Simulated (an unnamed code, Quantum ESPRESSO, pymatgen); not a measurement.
**LiNbO3: relaxed cells against the measured structure**

A determination of LiNbO3 (doi:10.1107/S0108768193012820, 1994; from the Crystallography Open Database) has the symmetry R3c by its coordinates and, in the standard setting, a = 5.1513 Å, c = 13.8654 Å, at 300 K. Of 4 other database entries left by a screen for date, conditions and known doubts (one for each paper, copies merged, outliers from papers on other subjects dropped), 4 agree within 0.3 % on the edges; their volumes differ by -0.6 to 0.0 %. The database also has entries of this formula in R-3c and R-3, which weren't examined. The runs start from another database entry of the same phase, not among these (a = 5.1516 Å, c = 13.8690 Å). The calculations give a static lattice, without the thermal and zero-point expansion that the measured cell holds, so a cell somewhat smaller than measured can be the better one. How near does each level of theory come, and at what cost?

Method: plane-wave DFT, scalar-relativistic, without spin-orbit coupling; levels PBE, PBEsol, r2SCAN, PBE-D3(BJ), PBE-D4 and r2SCAN+rVV10, program as each step says, in the unnamed code.

## (1) The structure

The structure is trigonal, space group R3c (No. 161). Conventional cell: a = 5.152 Å, b = 5.152 Å, c = 13.869 Å, α = 90.00°, β = 90.00°, γ = 120.00°. Li has 6 O at 2.07 to 2.24 Å nearest. Nb has 6 O at 1.88 to 2.13 Å nearest. Nearest to O lie 2 Nb at 1.88 to 2.13 Å and 2 Li at 2.07 to 2.24 Å. Farther neighbours and most contacts between anions are not listed.

## (2) PBE, the base run

The work starts with PBE at the base settings of this series. The cutoff is 420 eV.

input.yaml reads:

```yaml
crystal:
  lattice:
    - [2.5758, 1.4871388234, 4.623]
    - [-2.5758, 1.4871388234, 4.623]
    - [0.0, -2.9742776468, 4.623]
  atoms:
    - { symbol: Li, position: [0.2815, 0.2815, 0.2815] }
    - { symbol: Li, position: [0.7815, 0.7815, 0.7815] }
    - { symbol: Nb, position: [5.5e-05, 5.5e-05, 5.5e-05] }
    - { symbol: Nb, position: [0.500055, 0.500055, 0.500055] }
    - { symbol: O, position: [0.11231, 0.35836, 0.71959] }
    - { symbol: O, position: [0.71959, 0.11231, 0.35836] }
    - { symbol: O, position: [0.35836, 0.71959, 0.11231] }
    - { symbol: O, position: [0.21959, 0.85836, 0.61231] }
    - { symbol: O, position: [0.85836, 0.61231, 0.21959] }
    - { symbol: O, position: [0.61231, 0.21959, 0.85836] }
kpoints:
  mp_grid: { grid: [6, 6, 6] }
scf:
  occupations: { method: fermi_dirac, width: 0.05 }
hamiltonian:
  xc: pbe
  pseudopotentials: { kind: paw, paw: { folder: soft_1 } }
relax:
  f_tol: 0.01
  max_steps: 60
  cell: { stress_tol: 0.02 }
output:
  forces: true
  stress: true
  write_density: true
  write_potential: true
  elf: true
  volumetric_format: npy
```

Started as:

```
> dft run input.yaml --threads 8 --pin off --max-ram 16384MiB --backend cpu --events-out ev --progress --plain --runs-dir out
```

Numbers of over 12 decimals in the logs are rounded to 6 here.

What it wrote:

```text
Engine: dft, aarch64-unknown-linux-gnu
Pseudopotentials: kind: paw
Pseudopotential: Li, paw, valence charge 3, recommended cutoff 420 eV (normal), soft_1/Li.paw
Pseudopotential: Nb, paw, valence charge 13, recommended cutoff 420 eV (normal), soft_1/Nb.paw
Pseudopotential: O, paw, valence charge 6, recommended cutoff 420 eV (normal), soft_1/O.paw
Functional definition: PBE
  parameter kappa = 0.804
  parameter beta = 0.066725
  exchange = pbe_x(kappa = kappa, mu = beta*pi^2/3)
  correlation = pbe_c(beta = beta)
Crystal: 10 atoms, lattice volume = 106.252 Å³
Basis set: ecut = 420 eV, 2091 PW (Γ), exchange–correlation on 80×80×80 points (8 copies of the dense FFT grid, shifted against one another)
Bands: 44, of which v1, the nominal top of the filled ones, is band 34 counted from 1 (33 counted from 0)
Symmetry: 6 space group operations
Space group: R3c (ITA 161), of the structure as read, at distance tolerance 4.7e-5 Å
k-points: 32 of 216 (time reversal used)
Non-local potential: Li, projectors of the file, l = 0: 3, l = 1: 2, l = 2: 1
Non-local potential: Nb, projectors of the file, l = 0: 3, l = 1: 2, l = 2: 2, l = 3: 1
Non-local potential: O, projectors of the file, l = 0: 2, l = 1: 2, l = 2: 1
PAW form: soft (Blöchl's): semilocal exchange-correlation on the pseudo side does not see the compensation charge
PAW one-centre angular grid: Li, 110 points (default); XC on 96 Gauss nodes
PAW one-centre angular grid: Nb, 590 points (default); XC on 64 Gauss nodes
PAW one-centre angular grid: O, 110 points (default); XC on 64 Gauss nodes
Initial density: superposition of atomic densities (chi_scale 0.1, normalization cell, long waves kept (reshape's long-wave potential 0.00 eV rms))
Initial wavefunctions: pseudopotential atomic-orbital guess
Functional: x = pbe(κ = 0.804, μ = 0.219515), c = pbe(β = 0.066725)
SCF iter   1: F=—  HF=-12931.265660 eV  |F-HF|=—  |Δ(HF+E_count)|=         —  Δρ=9.52e-2  dr2=9.93e0  ethr=3.10e-3  ⟨swp⟩=6.3  Hψ=5725  notcnv=0
preconditioner: auto → Resta (q_TF=auto, 2.533 Å⁻¹)  ε∞=4.9  [insulator: Δε(μ)=4.989 eV  Ē_g=12.670 eV  σ=0.050 eV  W_gap=1.00  n_scr=26 (ndim 8)  ℏωp=25.0 eV  f_vac=0.000  D(μ)=0.00/eV (n_scr^D=0)  ε∞_Penn≈4.9]
SCF iter   2: F=—  HF=-12929.577888 eV  |F-HF|=—  |Δ(HF+E_count)|=    1.69e0  Δρ=4.65e-2  dr2=9.79e-1  ethr=3.10e-3  ⟨swp⟩=2.7  Hψ=2664  notcnv=0  defer=125
SCF iter   3: F=—  HF=-12929.495916 eV  |F-HF|=—  |Δ(HF+E_count)|=   8.20e-2  Δρ=2.23e-2  dr2=2.82e-1  ethr=1.44e-3  ⟨swp⟩=2.0  Hψ=2054  notcnv=0  defer=125
SCF iter   4: F=—  HF=-12929.522609 eV  |F-HF|=—  |Δ(HF+E_count)|=   2.67e-2  Δρ=5.78e-3  dr2=2.28e-2  ethr=4.14e-4  ⟨swp⟩=3.0  Hψ=2504  notcnv=0  defer=125
SCF iter   5: F=—  HF=-12929.529224 eV  |F-HF|=—  |Δ(HF+E_count)|=   6.61e-3  Δρ=8.78e-4  dr2=8.16e-4  ethr=3.35e-5  ⟨swp⟩=2.0  Hψ=2003  notcnv=0  defer=125
SCF iter   6: F=—  HF=-12929.529690 eV  |F-HF|=—  |Δ(HF+E_count)|=   4.66e-4  Δρ=1.63e-4  dr2=3.96e-5  ethr=1.20e-6  ⟨swp⟩=2.2  Hψ=2047  notcnv=0  defer=125
SCF iter   7: F=—  HF=-12929.529723 eV  |F-HF|=—  |Δ(HF+E_count)|=   3.29e-5  Δρ=4.13e-5  dr2=2.38e-6  ethr=5.83e-8  ⟨swp⟩=2.0  Hψ=2074  notcnv=0  defer=125
SCF iter   8: F=-12929.529725 eV  HF=-12929.529725 eV  |F-HF|=7.43e-8  |Δ(HF+E_count)|=   1.65e-6  Δρ=7.11e-6  dr2=6.63e-8  ethr=1.47e-10  ⟨swp⟩=7.0  Hψ=9003  notcnv=0
SCF 1 converged in 8 iterations: F = -12929.529725 eV  dr2 = 6.63e-8
  greatest PAW one-centre occupation: 1.000 electrons in one spin orbital (limit 2), on the Li atom at site 1 (counted from 0), in its partial waves of l = 0
relax step   1: F+E_penalty+E_count = -12929.52972483 eV  Δ(F+E_penalty+E_count) = +0.000e0 eV  max|allowed force component| = 1.994e-1 eV/Å  Δτ_max = 0.0000 Å  P = +4.640 GPa  Ω = 106.252 Å³  (8 SCF iters, dr2 threshold 1.00e-7 eV, accepted)
[... from here on, the SCF cycles and remarks between the steps are left out ...]
relax step   2: F+E_penalty+E_count = -12929.55966384 eV  Δ(F+E_penalty+E_count) = -2.994e-2 eV  max|allowed force component| = 1.291e-1 eV/Å  Δτ_max = 0.0108 Å  P = +0.088 GPa  Ω = 108.454 Å³  energy of the carried Pulay correction = -5.053e-3 eV  (6 SCF iters, dr2 threshold 1.00e-6 eV, accepted)
relax step   3: F+E_penalty+E_count = -12929.56029003 eV  Δ(F+E_penalty+E_count) = -6.262e-4 eV  max|allowed force component| = 9.605e-2 eV/Å  Δτ_max = 0.0048 Å  P = -0.036 GPa  Ω = 108.644 Å³  energy of the carried Pulay correction = -5.484e-3 eV  (4 SCF iters, dr2 threshold 1.00e-6 eV, accepted)
relax step   4: F+E_penalty+E_count = -12929.56063388 eV  Δ(F+E_penalty+E_count) = -3.438e-4 eV  max|allowed force component| = 4.268e-2 eV/Å  Δτ_max = 0.0051 Å  P = -0.072 GPa  Ω = 108.860 Å³  energy of the carried Pulay correction = -5.975e-3 eV  (5 SCF iters, dr2 threshold 5.77e-7 eV, accepted)
relax step   5: F+E_penalty+E_count = -12929.56072959 eV  Δ(F+E_penalty+E_count) = -9.571e-5 eV  max|allowed force component| = 1.451e-2 eV/Å  Δτ_max = 0.0015 Å  P = -0.023 GPa  Ω = 108.909 Å³  energy of the carried Pulay correction = -6.086e-3 eV  (5 SCF iters, dr2 threshold 1.14e-7 eV, accepted)
relax step   6: F+E_penalty+E_count = -12929.56078617 eV  Δ(F+E_penalty+E_count) = -5.658e-5 eV  max|allowed force component| = 3.582e-3 eV/Å  Δτ_max = 0.0025 Å  P = -0.055 GPa  Ω = 108.910 Å³  energy of the carried Pulay correction = -6.088e-3 eV  (5 SCF iters, dr2 threshold 1.32e-8 eV, accepted)
relax step   7: F+E_penalty+E_count = -12929.56088868 eV  Δ(F+E_penalty+E_count) = -1.025e-4 eV  max|allowed force component| = 9.434e-4 eV/Å  Δτ_max = 0.0006 Å  P = -0.003 GPa  Ω = 108.871 Å³  energy of the carried Pulay correction = -5.998e-3 eV  (5 SCF iters, dr2 threshold 1.08e-8 eV, accepted)
relax step   8: F+E_penalty+E_count = -12929.56771647 eV  Δ(F+E_penalty+E_count) = -6.828e-3 eV  max|allowed force component| = 1.115e-3 eV/Å  Δτ_max = 0.0000 Å  P = +0.120 GPa  Ω = 108.871 Å³  stress off target by 1.29e-1 GPa  SCF on the basis re-selected at this cell (its energy is not comparable with the rows above)  (6 SCF iters)
relax step   9: F+E_penalty+E_count = -12929.56751518 eV  Δ(F+E_penalty+E_count) = +2.013e-4 eV  max|allowed force component| = 1.256e-3 eV/Å  Δτ_max = 0.0007 Å  P = -0.003 GPa  Ω = 108.976 Å³  energy of the carried Pulay correction = -2.405e-4 eV  (5 SCF iters, dr2 threshold 4.13e-8 eV, accepted)
relax step  10: F+E_penalty+E_count = -12929.56784911 eV  Δ(F+E_penalty+E_count) = -3.339e-4 eV  max|allowed force component| = 1.239e-3 eV/Å  Δτ_max = 0.0000 Å  P = -0.001 GPa  Ω = 108.976 Å³  stress off target by 1.86e-3 GPa  SCF on the basis re-selected at this cell (its energy is not comparable with the rows above)  (6 SCF iters)
basis re-selected at this cell: Δ(F+E_penalty+E_count) = -3.339e-4 eV, ΔP = +0.002 GPa vs the last step (what re-selecting the basis moved, of the pressure what is left beyond the Pulay correction that the steps carried, after the strain that the cell walked since its last selection, with what the two solves' SCF thresholds leave and, on support functions, any second-order correction that the steps lacked; it is no m [...]
SCF converged after 6 iterations
Free energy (F): -12929.567849 eV
Harris-Foulkes:  -12929.567849 eV  (|F-HF|=0.00e0)
Internal energy: -12929.567849 eV  (E = F + TS)
E sigma→0 (E₀):  -12929.567849 eV
Fermi energy:    8.680401 eV
--- Per-component energies (eV) ---
  E_band       = -545.734443
  E_kinetic    = 1789.348853
  E_local      = -4253.387815  (includes V_loc(G=0)·N_el)
  E_nonlocal   = 452.915556
  E_hartree    = 1482.503560
  E_xc         = -780.755912
  E_vxc        = -974.462313  (∫ρ·V_xc dr)
  E_paw        = -7184.543091  (= ΣΔE_a)
  E_vpaw       = -525.161071  (= ΣTr[D̂ρ^β])
  E_aug_tail   = 0.005222  (compensation charges beyond the density's cutoff)
  E_ewald      = -4435.654221
  E_smearing   = -0.000000  (= −TS)
  E_closure    = -0.000000  (closes the sum)
  Σ components = -12929.567849   (vs F -12929.567849, Δ=0.00e0)
--- Forces (eV/Å), atoms counted from 1 ---
  atom   1  Li     0.00000000    -0.00000000     0.00055582
  atom   2  Li     0.00000000     0.00000000     0.00055582
  atom   3  Nb     0.00000000     0.00000000     0.00051900
  atom   4  Nb    -0.00000000    -0.00000000     0.00051900
  atom   5  O      0.00118895    -0.00041878    -0.00035828
  atom   6  O     -0.00023180     0.00123905    -0.00035828
  atom   7  O     -0.00095715    -0.00082027    -0.00035828
  atom   8  O      0.00095715    -0.00082027    -0.00035828
  atom   9  O     -0.00118895    -0.00041878    -0.00035828
  atom  10  O      0.00023180     0.00123905    -0.00035828
  max |Σ_I F_I| component: 5.65e-8 eV/Å
--- Stress (GPa, compression-positive) ---
       -0.001859       0.000000      -0.000000
        0.000000      -0.001859      -0.000000
       -0.000000      -0.000000       0.000315
  P = ⅓ Tr σ = -0.0011 GPa (-0.011 kbar)
--- Band table (eV; the first three rows and the last of 32) ---
  k-point 0: bands = [... 30 lower, 6.2010, 6.4051, 6.9002, 6.9002, 10.4941, 10.4941, 10.9536, 11.9861, ... 6 higher]
  k-point 1: bands = [... 30 lower, 6.3881, 6.4703, 6.7736, 6.8168, 10.5296, 10.5456, 10.9406, 11.8661, ... 6 higher]
  k-point 2: bands = [... 30 lower, 6.4397, 6.5594, 6.6782, 6.8117, 10.5418, 10.7729, 11.2535, 11.5156, ... 6 higher]
  k-point 31: bands = [... 30 lower, 6.5926, 6.5926, 6.5926, 6.5926, 11.4663, 11.4663, 11.6680, 11.6680, ... 6 higher]
--- Relaxed structure (8 steps of the walk, 8 accepted, 2 SCFs on fresh bases) ---
  F+E_penalty+E_count = -12929.56784911 eV   max|allowed force component| = 1.239e-3 eV/Å   (the final SCF, on the basis selected at the relaxed cell)
  cell:  # Å, volume = 108.9762 Å³
    - [2.594880, 1.498155, 4.672038]
    - [-2.594880, 1.498155, 4.672038]
    - [2.2667567896600576e-18, -2.996310, 4.672038]
  atoms:
    - { symbol: Li, position: [0.281635, 0.281635, 0.281635] }
    - { symbol: Li, position: [0.781635, 0.781635, 0.781635] }
    - { symbol: Nb, position: [0.000504589, 0.000504589, 0.000504589] }
    - { symbol: Nb, position: [0.500505, 0.500505, 0.500505] }
    - { symbol: O, position: [0.110432, 0.358123, 0.721120] }
    - { symbol: O, position: [0.721120, 0.110432, 0.358123] }
    - { symbol: O, position: [0.358123, 0.721120, 0.110432] }
    - { symbol: O, position: [0.221120, 0.858123, 0.610432] }
    - { symbol: O, position: [0.858123, 0.610432, 0.221120] }
    - { symbol: O, position: [0.610432, 0.221120, 0.858123] }
```

Elapsed: 17 s, on 8 threads of Arm Neoverse V2, shared host; peak memory 0.57 GiB; 2 min of CPU time.

Step by step:

| step | energy less that of the first step (eV) | largest force component (eV/Å) | pressure (GPa) | volume (Å³) |
| --- | --- | --- | --- | --- |
| 1 | 0.0000 | 0.1994 | 4.64 | 106.25 |
| 2 | -0.0299 | 0.1291 | 0.09 | 108.45 |
| 3 | -0.0306 | 0.0960 | -0.04 | 108.64 |
| 4 | -0.0309 | 0.0427 | -0.07 | 108.86 |
| 5 | -0.0310 | 0.0145 | -0.02 | 108.91 |
| 6 | -0.0311 | 0.0036 | -0.05 | 108.91 |
| 7 | -0.0312 | 0.0009 | 0.00 | 108.87 |
| 8* | -0.0380 | 0.0011 | 0.12 | 108.87 |
| 9 | -0.0378 | 0.0013 | 0.00 | 108.98 |
| 10* | -0.0381 | 0.0012 | 0.00 | 108.98 |

Relaxation steps marked * repeat the geometry before them on a plane-wave basis chosen anew for their cell, so energy and pressure can jump there.

The run keeps the 6 symmetry operations that it works with, so distortions that break them were not tested.

```csv
"conventional cell, symmetrised",before,after,change
a (Å),5.152,5.190,+0.7 %
b (Å),5.152,5.190,+0.7 %
c (Å),13.869,14.016,+1.1 %
volume (Å³/atom),10.63,10.90,+2.6 %
```

The relaxed structure:

```cif
data_structure
_symmetry_space_group_name_H-M 'P 1'
_symmetry_Int_Tables_number 1
_cell_length_a 5.5503
_cell_length_b 5.5503
_cell_length_c 5.5503
_cell_angle_alpha 55.747
_cell_angle_beta 55.747
_cell_angle_gamma 55.747
_cell_volume 108.98
loop_
_atom_site_label
_atom_site_type_symbol
_atom_site_fract_x
_atom_site_fract_y
_atom_site_fract_z
_atom_site_occupancy
Li1 Li 0.28164 0.28164 0.28164 1
Li2 Li 0.78164 0.78164 0.78164 1
Nb3 Nb 0.00050 0.00050 0.00050 1
Nb4 Nb 0.50050 0.50050 0.50050 1
O5 O 0.11043 0.35812 0.72112 1
O6 O 0.72112 0.11043 0.35812 1
O7 O 0.35812 0.72112 0.11043 1
O8 O 0.22112 0.85812 0.61043 1
O9 O 0.85812 0.61043 0.22112 1
O10 O 0.61043 0.22112 0.85812 1
```

Conventional cell: a = 5.1898 Å (+0.75 %), c = 14.0161 Å (+1.09 %); volume 10.898 Å³ an atom.

PBE: volume error +2.6 %.

Electrostatic potential energy in the ac plane of the conventional cell at fractional y = 0.000, with atoms of Li and Nb and O within 0.2 Å of it. With pseudopotentials it is smooth inside the atoms' cores, unlike the true potential.

Ten even steps from '_' (-46 eV) to '@' (13 eV), each cell a mean:
```
__..++**++**@@@@@@@@@@##::__
++**%%==::--##@@@@@@@@@@##**
@@@@@@%%####@@@@@@@@@@@@@@@@
@@@@@@@@@@@@@@@@@@@@@@@@@@@@
@@@@@@@@@@@@@@##++++%%@@@@@@
##%%@@@@@@@@@@++..::++@@@@##
::++%%@@@@@@@@%%**##@@@@##--
**##@@@@@@@@@@@@@@@@@@@@%%**
@@@@@@**++**@@@@@@@@@@@@@@@@
%%@@%%--::--%%@@@@@@@@@@@@%%
--++####**%%@@@@@@@@@@%%**==
____==%%@@@@@@@@@@@@@@**..__
__..++%%@@@@@@@@##++++**::__
++**%%@@@@@@@@@@==::--**##**
@@@@@@@@@@@@@@@@%%####@@@@@@
@@@@@@@@@@@@@@@@@@@@@@@@@@@@
@@@@@@@@**==**@@@@@@@@@@@@@@
##%%@@%%--..--%%@@@@@@@@@@##
::++%%@@##**##@@@@@@@@@@##--
**##@@@@@@@@@@@@@@@@@@@@%%**
@@@@@@@@@@@@@@@@##++++%%@@@@
%%@@@@@@@@@@@@@@++::::**@@%%
--++##@@@@@@@@@@@@##**%%**==
____==%%@@@@@@@@@@@@@@**..__
```
Columns run along a (5.2 Å; values clipped at the 3rd and 97th percentile), rows up along c (14.0 Å), edges of the conventional cell, whose origin can differ from the input's. Atoms in or near the plane, at fractional coordinates: Li at (0.00, 0.72), Li at (0.00, 0.22), Nb at (0.00, 0.00), Nb at (0.00, 0.50), O at (0.37, 0.27), O at (0.29, 0.60), O at (0.62, 0.77), O at (0.68, 0.10).

Valence density in the ac plane of the conventional cell at fractional y = 0.000, with atoms of Li and Nb and O within 0.2 Å of it. It is the smooth field of the valence electrons, not physical close to the nuclei.

Values in e/Å³, 24 rows by 14 columns, each cell a mean:
```
4.5 3.1 1.3 1.6 2.6 1.8 0.6 0.1 0.1 0.1 0.1 0.4 2.0 4.2
0.9 0.6 0.9 3.0 5.9 4.2 1.2 0.2 0.1 0.1 0.1 0.2 0.4 0.8
0.1 0.1 0.3 0.8 1.4 1.1 0.4 0.1 0.1 0.1 0.1 0.1 0.1 0.1
0.0 0.0 0.1 0.1 0.1 0.1 0.2 0.2 0.3 0.2 0.1 0.1 0.0 0.0
0.0 0.0 0.0 0.0 0.1 0.1 0.3 1.2 2.9 2.7 1.0 0.2 0.1 0.0
0.5 0.1 0.0 0.0 0.1 0.1 0.5 2.4 6.4 6.2 2.1 0.4 0.1 0.3
6.5 1.4 0.1 0.0 0.1 0.1 0.2 0.7 1.6 1.5 0.6 0.2 0.4 4.2
1.6 0.3 0.1 0.2 0.2 0.2 0.2 0.1 0.2 0.2 0.1 0.1 0.1 1.0
0.1 0.1 0.5 1.7 2.8 1.7 0.5 0.2 0.1 0.1 0.1 0.1 0.1 0.1
0.2 0.3 1.0 3.8 6.4 3.7 0.9 0.2 0.1 0.1 0.1 0.1 0.2 0.2
1.7 1.1 0.7 1.1 1.5 1.0 0.3 0.1 0.1 0.1 0.1 0.2 0.6 1.5
4.7 3.8 1.2 0.3 0.2 0.1 0.1 0.1 0.1 0.2 0.3 0.6 2.5 4.6
4.5 3.1 0.9 0.2 0.1 0.1 0.1 0.3 1.2 2.5 2.1 1.2 2.1 4.1
0.9 0.5 0.2 0.1 0.1 0.1 0.1 0.6 2.6 5.7 4.5 1.5 0.6 0.8
0.1 0.1 0.1 0.1 0.1 0.1 0.1 0.3 0.8 1.4 1.1 0.4 0.2 0.1
0.0 0.0 0.0 0.1 0.2 0.3 0.3 0.2 0.1 0.1 0.1 0.1 0.0 0.0
0.0 0.0 0.1 0.5 1.9 3.1 2.0 0.6 0.2 0.1 0.0 0.0 0.0 0.0
0.5 0.1 0.2 1.0 4.3 7.1 4.2 0.9 0.2 0.1 0.0 0.0 0.1 0.3
6.5 1.4 0.1 0.4 1.1 1.7 1.1 0.4 0.1 0.1 0.1 0.0 0.3 4.2
1.6 0.3 0.1 0.1 0.1 0.2 0.2 0.1 0.2 0.2 0.2 0.1 0.1 1.0
0.1 0.1 0.1 0.1 0.1 0.1 0.1 0.3 1.1 2.5 2.4 0.9 0.2 0.1
0.2 0.2 0.1 0.1 0.1 0.1 0.1 0.5 2.2 5.7 5.4 1.8 0.5 0.2
1.7 1.0 0.3 0.1 0.1 0.1 0.1 0.2 0.6 1.4 1.4 0.8 0.8 1.5
4.7 3.7 1.1 0.3 0.3 0.2 0.1 0.1 0.1 0.1 0.2 0.6 2.6 4.7
```
Columns run along a (5.2 Å), rows up along c (14.0 Å), edges of the conventional cell, whose origin can differ from the input's. Atoms in or near the plane, at fractional coordinates: Li at (0.00, 0.72), Li at (0.00, 0.22), Nb at (0.00, 0.00), Nb at (0.00, 0.50), O at (0.37, 0.27), O at (0.29, 0.60), O at (0.62, 0.77), O at (0.68, 0.10).

## (3) PBEsol

PBEsol was built with lattice constants of solids in mind.

input.yaml: that of step 2 with these lines changed.

```diff
@@ -21,4 +21,4 @@
 hamiltonian:
-  xc: pbe
-  pseudopotentials: { kind: paw, paw: { folder: soft_1 } }
+  xc: pbesol
+  pseudopotentials: { kind: paw, paw: { folder: soft_1 }, xc_functional: pbe }
 relax:
@@ -30,5 +30 @@
   stress: true
-  write_density: true
-  write_potential: true
-  elf: true
-  volumetric_format: npy
```

What it wrote:

```text
[...]
Crystal: 10 atoms, lattice volume = 106.252 Å³
Basis set: ecut = 420 eV, 2091 PW (Γ), exchange–correlation on 80×80×80 points (8 copies of the dense FFT grid, shifted against one another)
Bands: 44, of which v1, the nominal top of the filled ones, is band 34 counted from 1 (33 counted from 0)
Symmetry: 6 space group operations
[...]
k-points: 32 of 216 (time reversal used)
[...]
- { symbol: Nb, position: [-0.000604725, -0.000604725, -0.000604725] }
    - { symbol: Nb, position: [0.499395, 0.499395, 0.499395] }
    - { symbol: O, position: [0.110173, 0.360973, 0.719516] }
    - { symbol: O, position: [0.719516, 0.110173, 0.360973] }
    - { symbol: O, position: [0.360973, 0.719516, 0.110173] }
    - { symbol: O, position: [0.219516, 0.860973, 0.610173] }
    - { symbol: O, position: [0.860973, 0.610173, 0.219516] }
    - { symbol: O, position: [0.610173, 0.219516, 0.860973] }
[key lines of the parts left out:]
SCF converged after 5 iterations
Free energy (F): -12772.961164 eV
Fermi energy:    8.996774 eV
P = ⅓ Tr σ = -0.0035 GPa (-0.035 kbar)
```

The job ended after 13 s (8 threads; peak memory 0.54 GiB).

The PAW files were generated with PBE; the program regenerates their frozen core and local potential for this functional.

Conventional cell: a = 5.1342 Å (-0.33 %), c = 13.8267 Å (-0.28 %); volume 10.521 Å³ an atom.

PBEsol: volume error -0.9 %, against +2.6 % for PBE; the edges move by 1.35 % at most.

(Part 1 of 2 ends here.)

[Logs are printed without paths, hosts, clocks, repeated set-up lines and the standing remarks that a program may print on its own settings, such as how far it seeks lower states.]

[Hosts, paths, dates, database ids (printed as entryN), source tags and the programs' standing remarks are cut or masked in the printed files.]

[Quantum ESPRESSO's closing line is left out.]

[This study's Quantum ESPRESSO runs used version 7.5.]
